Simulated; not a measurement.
# Inequivalent k-points of a Γ-centred 6×6×6 mesh for zinc-blende GaN

A band-structure program replaces the integral over the Brillouin zone by a sum over a mesh of k-points. Points related by symmetry have the same energies, so only one of each set need be computed, and on a given mesh the cost of a ground-state run is nearly proportional to the number of such sets. How many are there for cubic GaN on a Γ-centred 6×6×6 mesh?

## From symmetry to a count

If R is a point operation of the crystal, rotating a Bloch state gives another of the same energy:

E_n(Rk) = E_n(k)

In a non-magnetic crystal, time reversal adds

E_n(−k) = E_n(k)

Zinc-blende GaN has no inversion centre, so the second relation is new information. It doubles the point group P to the Laue group G. Points that differ by a reciprocal-lattice vector are the same point, written ≡ below.

A general k-point has |G| distinct images, and no point has more. Treating every point as general therefore gives a lower bound:

N_irr ≥ N/|G|

For the exact number, count all pairs (R, k) with Rk ≡ k. A point whose set of images has s members is left in place by |G|/s operations, so each complete set contributes |G| pairs. Dividing the number of pairs by |G| gives Burnside's lemma:

N_irr = (1/|G|) Σ_R F(R)

Here F(R) is the number of mesh points that R leaves in place. The lemma requires every R to map the mesh onto itself, which a Γ-centred mesh with equal divisions along the three primitive vectors ensures here.

## The numbers for GaN

| quantity | symbol | value | unit | origin |
| --- | --- | --- | --- | --- |
| divisions along reciprocal vector 1 | n_1 | 6 | – | setting of the run |
| divisions along reciprocal vector 2 | n_2 | 6 | – | setting of the run |
| divisions along reciprocal vector 3 | n_3 | 6 | – | setting of the run |
| order of the point group | ∣P∣ | 24 | – | from the space group |
| order of the group acting on k (point group with k → −k added) | ∣G∣ | 48 | – | from the space group |
| mesh points with k ≡ −k | F(I) | 8 | – | 2 for each even division and 1 for each odd one, multiplied |

The mesh contains

N = n₁n₂n₃ = 6 × 6 × 6 = 216 points

and the rough division gives

N/|G| = 216/48 = 4.50

Since the count is an integer, at least 5 points are needed.

To find F(R), write k = (m₁b₁ + m₂b₂ + m₃b₃)/6, with the integers m taken modulo 6. The primitive reciprocal vectors b₁, b₂, b₃ lie along (−1,1,1), (1,−1,1) and (1,1,−1). One operation of each kind then acts on (m₁, m₂, m₃) as follows:

- **Mirror:** (m₂, m₁, m₃). A fixed point needs m₁ = m₂, which leaves two free integers.
- **Twofold rotation:** (−m₂, −m₁, −m₃). This needs m₁ = −m₂ and m₃ = 0 or 3.
- **Inversion:** (−m₁, −m₂, −m₃). Each integer must be 0 or 3.
- **Fourfold rotation:** (m₂, m₂−m₃, m₂−m₁). This needs m₁ = m₂ and m₃ = 0.
- **Threefold rotation:** (m₃, m₁, m₂). All three integers must be equal.
- **Rotoinversions:** the last two triples with all signs reversed. Only two solutions survive in each case.

The mirrors and twofold axes along the cube directions have different triples but the same numbers of fixed points. The value 3 in these conditions marks points on the zone faces, which return to themselves only after a reciprocal-lattice vector is subtracted.

operations of G on this mesh, gathered by kind and by the number of mesh points that each leaves in place (from the rotation matrices in the basis of the cell: F counts the solutions of (Rᵀ − 1)k = integer vector on the mesh):

| kind of operation | number of operations | fixed points F of each | product |
| --- | --- | --- | --- |
| identity | 1 | 216 | 216 |
| mirror | 9 | 36 | 324 |
| twofold rotation | 9 | 12 | 108 |
| inversion | 1 | 8 | 8 |
| fourfold rotation | 6 | 6 | 36 |
| threefold rotation | 8 | 6 | 48 |
| fourfold rotoinversion | 6 | 2 | 12 |
| threefold rotoinversion | 8 | 2 | 16 |

Adding the last column gives

Σ_R F(R) = 768

N_irr = 768/48 = 16

The saving against the full mesh, and its share of the ideal factor |G|, are

N/N_irr = 216/16 = 13.5

η = 13.5/48 = 0.28

With time reversal alone, only the identity and the inversion remain:

N_TR = (N + F(I))/2 = (216 + 8)/2 = 112

| step | symbol | value | unit |
| --- | --- | --- | --- |
| points in the mesh | N | 216 | – |
| rough estimate | N/∣G∣ | 4.50 | – |
| sum of the products | Σ_R F(R) | 768 | – |
| irreducible k-points | N_irr | 16 | – |
| saving against the full mesh | N/N_irr | 13.5 | – |
| share of the ideal saving that is reached | η | 0.28 | – |
| count with time reversal alone | N_TR | 112 | – |

## Comparison with the program

| quantity | model | reference value | unit | model less reference |
| --- | --- | --- | --- | --- |
| irreducible k-points, against the number that the program reduced the mesh to | 16 | 16 (a) | – | 0 |
| rough estimate, against the same number | 4.50 | 16 (a) | – | −11.5 (−72 %) |

(a) Full calculation: unnamed code, DFT PBE0, scalar-relativistic, plane waves, PAW.

The reference is the number of points to which the program reduced the same mesh. The exact count must equal it if the program found the full point group and used time reversal, and it does. The density functional plays no part in this number, and the agreement does not show that the mesh is dense enough for the energy. The starting structure of the run came from the Materials Project.

The rough division is 72 % too low because it treats special points as general ones. The identity supplies 216 of the 768 pairs; of the other 552, the mirrors supply 324.

## Sensitivity and limits

The inputs are integers without error, so the useful question is what happens when the mesh or the symmetry changes.

For n divisions along each vector, the identity fixes n³ points and the nine mirrors together 9n². Their ratio is 9/n, so the mirror correction falls to a tenth of the leading term only at n ≈ 90. The full saving of 48 is thus out of reach on practical meshes. Near n = 6 the cubic, quadratic and linear terms are of similar size, and N_irr grows roughly as n².

The cost of a PBE0 run rises faster. The exchange term for each computed k-point sums over occupied states on the whole mesh, so its work goes as N_irr·N, or roughly n⁵ here.

An atomic displacement or strain that removes every point operation except the identity raises the count from 16 to 112, a factor of 7. If time reversal is lost as well, as it can be in a magnetic field, all 216 points may be needed.

The result belongs to the cubic phase. The more common wurtzite form of GaN has a hexagonal cell and a Laue group of order 24, and needs its own count.

## The next calculation

No better calculation would change the 16. The next step is to repeat the run on a denser mesh until the energy settles. That would raise N_irr and, on the whole, bring the saving closer to 48; the sign of the energy change does not follow from symmetry.

Measured cost: 12 s on 4 threads of Arm Neoverse V1, shared host (SCF and states at listed k-points, PBE0, GaN, 2 atoms, k-mesh 6×6×6, cutoff 420 eV).
